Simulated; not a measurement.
## MgNi3C: parallel and opposed starts

Aim: find out whether MgNi3C carries moments, and which collinear order costs least.

Program: an electronic-structure code. Level of theory: PBEsol; plane-wave spin-polarised DFT, collinear, default PAW files, self-consistent single point. Results are calculated unless marked as measured.

## (1) Starting point

Symmetry: Pm-3m, No. 221, cubic system. The conventional cell has a = 3.809 Å, b = 3.809 Å, c = 3.809 Å, α = 90.00°, β = 90.00°, γ = 90.00°. Nearest to Mg lie 12 Ni at 2.69 Å. Nearest to Ni lie 2 C at 1.90 Å and 4 Mg at 2.69 Å and 8 Ni at 2.69 Å. Nearest to C lie 6 Ni at 1.90 Å. Farther neighbours are not listed.

## (2) Order 1, typed as ferro +++

The density is converged from the given moments; the state reached depends on that start.

All moments start parallel, the simplest order.

File input.yaml:

```yaml
crystal:
  lattice:
    - [3.8089, 0.0, 0.0]
    - [0.0, 3.8089, 0.0]
    - [0.0, 0.0, 3.8089]
  atoms:
    - { symbol: Mg, position: [0.0, 0.0, 0.0] }
    - { symbol: Ni, position: [0.0, 0.5, 0.5], spin: 1.0 }
    - { symbol: Ni, position: [0.5, 0.0, 0.5], spin: 1.0 }
    - { symbol: Ni, position: [0.5, 0.5, 0.0], spin: 1.0 }
    - { symbol: C, position: [0.5, 0.5, 0.5] }
magnetization:
  spin_polarized: true
kpoints:
  mp_grid: { grid: [12, 12, 12] }
hamiltonian:
  xc: pbesol
scf:
  occupations: { method: fermi_dirac, width: 0.05 }
  lower_state_search: "off"
checkpoint:
  write: ground.run
  compress: false
  write_wavefunctions: false
  write_every: 100000
```

Launch:

```bash
$ dft run input.yaml --threads 4 --pin off --max-ram 8192MiB --backend cpu --events-out ev --progress --plain --runs-dir out
```

Numbers of over 12 decimals in the logs are rounded to 6 here.

Log:

```text
Engine: dft, x86_64-unknown-linux-gnu
Pseudopotentials: kind: paw
Pseudopotential: Mg, paw, valence charge 10, recommended cutoff 420 eV (normal), Mg.paw
Pseudopotential: Ni, paw, valence charge 18, recommended cutoff 420 eV (normal), Ni.paw
Pseudopotential: C, paw, valence charge 4, recommended cutoff 420 eV (normal), C.paw
Functional definition: PBEsol
  exchange = pbesol_x
  correlation = pbesol_c
Crystal: 5 atoms, lattice volume = 55.258 Å³
Basis set: ecut = 420 eV, 1045 PW (Γ)
Bands: 43, of which v1, the nominal top of the filled ones, is band 34 counted from 1 (33 counted from 0)
Symmetry: 48 space group operations
Space group: Pm-3m (ITA 221), of the structure as read, at distance tolerance 3.8e-5 Å
Magnetic group: BNS 221.92 (UNI 1594), of the structure as read, at distance tolerance 3.8e-5 Å
k-points: 84 of 1728
Non-local potential: Mg, projectors of the file, l = 0: 3, l = 1: 2, l = 2: 1
Non-local potential: Ni, projectors of the file, l = 0: 3, l = 1: 2, l = 2: 3, l = 3: 1
Non-local potential: C, projectors of the file, l = 0: 2, l = 1: 2, l = 2: 1
PAW form: soft (Blöchl's): semilocal exchange-correlation on the pseudo side does not see the compensation charge
PAW frozen core: Mg, regenerated for the run's functional, and the local potential with it (the file was generated under x = pbe(κ = 0.804, μ = 0.219515), c = pbe(β = 0.066725))
PAW frozen core: Ni, regenerated for the run's functional, and the local potential with it (the file was generated under x = pbe(κ = 0.804, μ = 0.219515), c = pbe(β = 0.066725))
PAW frozen core: C, regenerated for the run's functional, and the local potential with it (the file was generated under x = pbe(κ = 0.804, μ = 0.219515), c = pbe(β = 0.066725))
PAW one-centre angular grid: Mg, 110 points (default); XC on 64 Gauss nodes
PAW one-centre angular grid: Ni, 590 points (default); XC on 64 Gauss nodes
PAW one-centre angular grid: C, 110 points (default); XC on 64 Gauss nodes
Initial density: superposition of atomic densities (chi_scale 0.1, normalization cell, long waves kept (reshape's long-wave potential 0.01 eV rms))
Starting moments: Σ|m| = 3 μB on 3 of 5 sites
Initial wavefunctions: pseudopotential atomic-orbital guess
Functional: x = pbesol(κ = 0.804, μ = 0.123457), c = pbesol(β = 0.046)
iter 1 solved again at ethr=1.73e-3 eV; its pass at ethr=3.10e-3 eV (dr2=1.17e0 eV) is discarded
SCF iter   1: F=—  HF=-19574.375760 eV  |F-HF|=—  |Δ(HF+E_count)|=         —  Δρ=7.52e-2 (↑5.02e-2 ↓7.52e-2)  dr2=1.17e0  dr2_m=1.48e0  M=1.266 μB ∫|m|=1.379 μB  β_m=0.30  ethr=1.73e-3  ⟨swp⟩=1.0  Hψ=33097  notcnv=0
preconditioner: auto → Kerker (q_TF=auto, 2.824 Å⁻¹)  [metal: Δε(μ)=0.012 eV  Ē_g=8.972 eV  σ=0.050 eV  W_gap=0.06  n_scr=18 (ndim 8)  ℏωp=30.0 eV  f_vac=0.000  D(μ)=3.77/eV (n_scr^D=32)]
spin=Collinear: Kerker preconditioning applied to the charge; magnetization (m = ρ↑ − ρ↓) channel mixes plain (no charge-response kernel on spin).
SCF iter   2: F=—  HF=-19574.390507 eV  |F-HF|=—  |Δ(HF+E_count)|=   1.47e-2  Δρ=5.51e-2 (↑4.22e-2 ↓5.51e-2)  dr2=5.66e-1  dr2_m=9.62e-1  M=1.129 μB ∫|m|=1.245 μB  β_m=0.30  ethr=1.72e-3  ⟨swp⟩=2.0  Hψ=8605  notcnv=0
SCF iter   3: F=—  HF=-19574.361733 eV  |F-HF|=—  |Δ(HF+E_count)|=   2.88e-2  Δρ=3.96e-2 (↑3.46e-2 ↓3.96e-2)  dr2=8.46e-2  dr2_m=6.88e-1  M=0.970 μB ∫|m|=1.088 μB  β_m=0.30  ethr=8.32e-4  ⟨swp⟩=3.1  Hψ=11573  notcnv=0  defer=10
SCF iter   4: F=—  HF=-19574.395612 eV  |F-HF|=—  |Δ(HF+E_count)|=   3.39e-2  Δρ=3.15e-2 (↑3.01e-2 ↓3.15e-2)  dr2=4.47e-2  dr2_m=4.72e-1  M=0.860 μB ∫|m|=0.976 μB  β_m=0.30  ethr=1.24e-4  ⟨swp⟩=1.5  Hψ=9030  notcnv=0  defer=142
SCF iter   5: F=—  HF=-19574.414527 eV  |F-HF|=—  |Δ(HF+E_count)|=   1.89e-2  Δρ=2.75e-2 (↑2.75e-2 ↓2.10e-2)  dr2=1.99e-2  dr2_m=2.96e-1  M=0.800 μB ∫|m|=0.909 μB  β_m=0.30  ethr=6.58e-5  ⟨swp⟩=2.1  Hψ=11198  notcnv=0  defer=142
SCF iter   6: F=—  HF=-19574.432790 eV  |F-HF|=—  |Δ(HF+E_count)|=   1.83e-2  Δρ=2.20e-2 (↑2.20e-2 ↓1.92e-2)  dr2=4.96e-3  dr2_m=2.14e-1  M=0.718 μB ∫|m|=0.821 μB  β_m=0.30  ethr=2.92e-5  ⟨swp⟩=1.5  Hψ=7585  notcnv=0  defer=142
SCF iter   7: F=—  HF=-19574.445454 eV  |F-HF|=—  |Δ(HF+E_count)|=   1.27e-2  Δρ=1.83e-2 (↑1.83e-2 ↓1.64e-2)  dr2=2.02e-3  dr2_m=1.52e-1  M=0.653 μB ∫|m|=0.749 μB  β_m=0.30  ethr=7.29e-6  ⟨swp⟩=1.7  Hψ=8427  notcnv=0  defer=142
SCF iter   8: F=—  HF=-19574.454025 eV  |F-HF|=—  |Δ(HF+E_count)|=   8.57e-3  Δρ=1.54e-2 (↑1.44e-2 ↓1.54e-2)  dr2=5.52e-4  dr2_m=1.13e-1  M=0.591 μB ∫|m|=0.680 μB  β_m=0.30  ethr=2.98e-6  ⟨swp⟩=1.5  Hψ=8406  notcnv=0  defer=142
Mixer restart at iter 8: flushing history
spin-set hold released at iteration 8 (site moments contracting): the magnetisation degrees of freedom join the quasi-Newton model from the next iteration; the mixer history was flushed
[...]
SCF iter  12: F=—  HF=-19574.482158 eV  |F-HF|=—  |Δ(HF+E_count)|=   1.02e-3  Δρ=1.87e-3 (↑5.58e-4 ↓1.87e-3)  dr2=1.44e-3  dr2_m=3.68e-4  M=0.123 μB ∫|m|=0.132 μB  β_m=0.68  ethr=1.33e-7  ⟨swp⟩=2.5  Hψ=14123  notcnv=0  defer=270
SCF iter  13: F=—  HF=-19574.482190 eV  |F-HF|=—  |Δ(HF+E_count)|=   3.28e-5  Δρ=6.36e-4 (↑6.36e-4 ↓2.76e-4)  dr2=2.27e-4  dr2_m=5.15e-5  M=0.058 μB ∫|m|=0.060 μB  β_m=0.70  ethr=1.33e-7  ⟨swp⟩=2.5  Hψ=13570  notcnv=0  defer=281
SCF iter  14: F=—  HF=-19574.482220 eV  |F-HF|=—  |Δ(HF+E_count)|=   2.92e-5  Δρ=2.08e-4 (↑1.43e-4 ↓2.08e-4)  dr2=4.36e-6  dr2_m=1.40e-5  M=0.030 μB ∫|m|=0.030 μB  β_m=0.85  ethr=1.33e-7  ⟨swp⟩=2.0  Hψ=9855  notcnv=0  defer=286
SCF iter  15: F=—  HF=-19574.482240 eV  |F-HF|=—  |Δ(HF+E_count)|=   2.04e-5  Δρ=1.41e-4 (↑4.66e-5 ↓1.41e-4)  dr2=6.62e-6  dr2_m=2.97e-6  M=0.013 μB ∫|m|=0.014 μB  β_m=0.90  ethr=6.41e-9  ⟨swp⟩=2.0  Hψ=11346  notcnv=0  defer=286
SCF iter  16: F=—  HF=-19574.482243 eV  |F-HF|=—  |Δ(HF+E_count)|=   2.66e-6  Δρ=2.43e-5 (↑2.43e-5 ↓1.41e-5)  dr2=5.62e-7  dr2_m=2.47e-8  M=0.001 μB ∫|m|=0.001 μB  β_m=0.95  ethr=6.41e-9  ⟨swp⟩=2.1  Hψ=10551  notcnv=0  defer=286
iter 17 did not close the SCF: its close was put off for a magnetic moment that had not settled (scf_convergence_deferred on its scf_iter line)
SCF iter  17: F=-19574.482243 eV  HF=-19574.482243 eV  |F-HF|=2.03e-8  |Δ(HF+E_count)|=   4.02e-8  Δρ=5.32e-6 (↑2.25e-6 ↓5.32e-6)  dr2=2.58e-8  dr2_m=2.85e-9  M=-0.000 μB ∫|m|=0.000 μB  β_m=0.98  ethr=1.47e-10  ⟨swp⟩=2.0  Hψ=19423  notcnv=0
iter 18 did not close the SCF: its close was put off for a magnetic moment that had not settled (scf_convergence_deferred on its scf_iter line)
SCF iter  18: F=-19574.482243 eV  HF=-19574.482243 eV  |F-HF|=1.00e-9  |Δ(HF+E_count)|=   4.57e-9  Δρ=1.29e-6 (↑1.29e-6 ↓7.83e-7)  dr2=1.55e-9  dr2_m=2.27e-10  M=-0.000 μB ∫|m|=0.000 μB  β_m=0.99  ethr=3.79e-11  ⟨swp⟩=1.0  Hψ=16345  notcnv=0
SCF iter  19: F=-19574.482243 eV  HF=-19574.482243 eV  |F-HF|=9.09e-11  |Δ(HF+E_count)|=  2.84e-10  Δρ=2.27e-7 (↑2.27e-7 ↓1.98e-7)  dr2=1.09e-10  dr2_m=4.33e-12  M=0.000 μB ∫|m|=0.000 μB  ethr=2.27e-12  ⟨swp⟩=1.8  Hψ=19694  notcnv=0
WARN: the starting moments were not kept: the SCF closed with an absolute magnetisation of 9.3e-6 μB, where they sum to 3 μB in size (3 sites). That is at most 0.1 of that sum. Measured as dr2_m measures the in/out step, that magnetisation stands 4.4e-11 eV from none, at or under the dr2_threshold of 1.0e-7 eV: it is no larger than a step whose dr2_m would equal this threshold. The system may hold no moment; this SCF [...]
SCF 1 converged in 19 iterations: F = -19574.482243 eV  dr2 = 1.09e-10
  greatest PAW one-centre occupation: 1.001 electrons in one spin orbital (limit 2), on the Ni atom at site 3 (counted from 0), in its partial waves of l = 1
SCF converged after 19 iterations
Magnetization: 0.0000 μB (34.0000 up, 34.0000 down)
Absolute magnetization: 0.0000 μB (∫|ρ↑−ρ↓|, with the PAW one-centre terms)
Spin contamination: 0.0000 ħ² per cell (⟨S²⟩ above its minimum at these occupations)
Per-site moments (μB) at R_I (Å): [(-3.3478735140620404e-7, 1.110986), (2.1699979842576563e-6, 0.785586), (2.1699979843700703e-6, 0.785586), (2.169997983915034e-6, 0.785586), (6.456948622695481e-7, 0.785586)]
Free energy (F): -19574.482243 eV
Harris-Foulkes:  -19574.482243 eV  (|F-HF|=9.09e-11)
Internal energy: -19574.442113 eV  (E = F + TS)
E sigma→0 (E₀):  -19574.462178 eV
Entropy (-TS):   -0.040130 eV (-8.026 meV/atom)
Fermi energy:    14.371746 eV
--- Per-component energies (eV) ---
  E_band       = -1297.007820
  E_kinetic    = 1016.899023
  E_local      = -13222.885033  (includes V_loc(G=0)·N_el)
  E_nonlocal   = 2036.908439
  E_hartree    = 5454.597300
  E_xc         = -330.944974
  E_vxc        = -426.042622  (∫ρ·V_xc dr)
  E_paw        = -5165.096163  (= ΣΔE_a)
  E_vpaw       = -1611.084185  (= ΣTr[D̂ρ^β])
  E_aug_tail   = 0.001737  (compensation charges beyond the density's cutoff)
  E_ewald      = -9364.594273
  E_core_change = 0.671829  (= ΣΔE_core)
  E_smearing   = -0.040130  (= −TS)
  E_closure    = -0.000000  (closes the sum)
  Σ components = -19574.482243   (vs F -19574.482243, Δ=0.00e0)
```

Wall time 10 s (4 threads of Intel Xeon Platinum 8375C at 2.90GHz (Ice Lake), shared host); peak memory 0.72 GiB; 32 s of CPU time.

The site moment vanishes on all atoms.

The run ends non-magnetic by the rule used here (no moment over 0.15 μB; the largest is 0.000).

## (3) Start 2: ferri ++−

Now an order with opposed moments, at the same cutoff and smearing.

Changes to input.yaml since step 2:

```diff
@@ -9,3 +9,3 @@
     - { symbol: Ni, position: [0.5, 0.0, 0.5], spin: 1.0 }
-    - { symbol: Ni, position: [0.5, 0.5, 0.0], spin: 1.0 }
+    - { symbol: Ni, position: [0.5, 0.5, 0.0], spin: -1.0 }
     - { symbol: C, position: [0.5, 0.5, 0.5] }
```

Log:

```text
[...]
Crystal: 5 atoms, lattice volume = 55.258 Å³
Basis set: ecut = 420 eV, 1045 PW (Γ)
Bands: 43, of which v1, the nominal top of the filled ones, is band 34 counted from 1 (33 counted from 0)
Symmetry: 16 space group operations
[...]
k-points: 196 of 1728
[...]
Starting moments: Σ|m| = 3 μB on 3 of 5 sites
[...]
SCF iter  25: F=-19574.482243 eV  HF=-19574.482243 eV  |F-HF|=6.08e-9  |Δ(HF+E_count)|=  4.33e-10  Δρ=1.93e-6 (↑1.93e-6 ↓1.85e-6)  dr2=6.04e-9  dr2_m=3.52e-12  M=0.000 μB ∫|m|=0.000 μB  ethr=1.25e-11  ⟨swp⟩=1.4  Hψ=44033  notcnv=0
[...]
SCF 1 converged in 25 iterations: F = -19574.482243 eV  dr2 = 6.04e-9
[...]
SCF converged after 25 iterations
Magnetization: 0.0000 μB (34.0000 up, 34.0000 down)
Absolute magnetization: 0.0000 μB (∫|ρ↑−ρ↓|, with the PAW one-centre terms)
[...]
Per-site moments (μB) at R_I (Å): [(9.708123372760366e-9, 1.110986), (-6.54210556621525e-8, 0.785586), (-6.542105545156019e-8, 0.785586), (3.436388917815196e-7, 0.785586), (1.4996448764281958e-7, 0.785586)]
Free energy (F): -19574.482243 eV
[...]
Internal energy: -19574.442113 eV  (E = F + TS)
E sigma→0 (E₀):  -19574.462178 eV
Entropy (-TS):   -0.040130 eV (-8.026 meV/atom)
Fermi energy:    14.371743 eV
[...]
```

Wall time 22 s (4 threads); peak memory 1 GiB.

The site moment vanishes on all atoms.

The run ends non-magnetic by the rule used here (no moment over 0.15 μB; the largest is 0.000).

## (4) Outcome

| Quantity | Value |
| --- | --- |
| lowest state found | non-magnetic |
| starts that kept a moment | 0 of 2 |

In words: None of the 2 starts keeps a moment, so these runs find no magnetism at this level; orders in larger cells may still exist. The runs' energies spread over under 0.001 meV an atom.

To bear in mind: Only free energies at a smearing of 0.05 eV are compared; with states at the Fermi level the differences shift at zero width. Only 1 distinct end states were reached, which is no proof of the ground state: further patterns and wavevectors are not in the ranking. The cell is a database entry; whether it is the phase that this substance takes at low temperature was not checked, so the results belong to this structure alone. The program's own search for lower states was off in the run that this rests on.

[Logs and program files are shortened in this print: banners, set-up blocks, solver, clock and traceback lines can be left out without a mark of their own.]

[Logs are printed without paths, hosts, clocks, repeated set-up lines and the standing remarks that a program may print on its own settings, such as how far it seeks lower states.]

[Hosts, paths, dates, database ids (printed as entryN), source tags and the programs' standing remarks are cut or masked in the printed files.]

[Where a cell is said to come from a database of computed structures, the database is the Materials Project.]
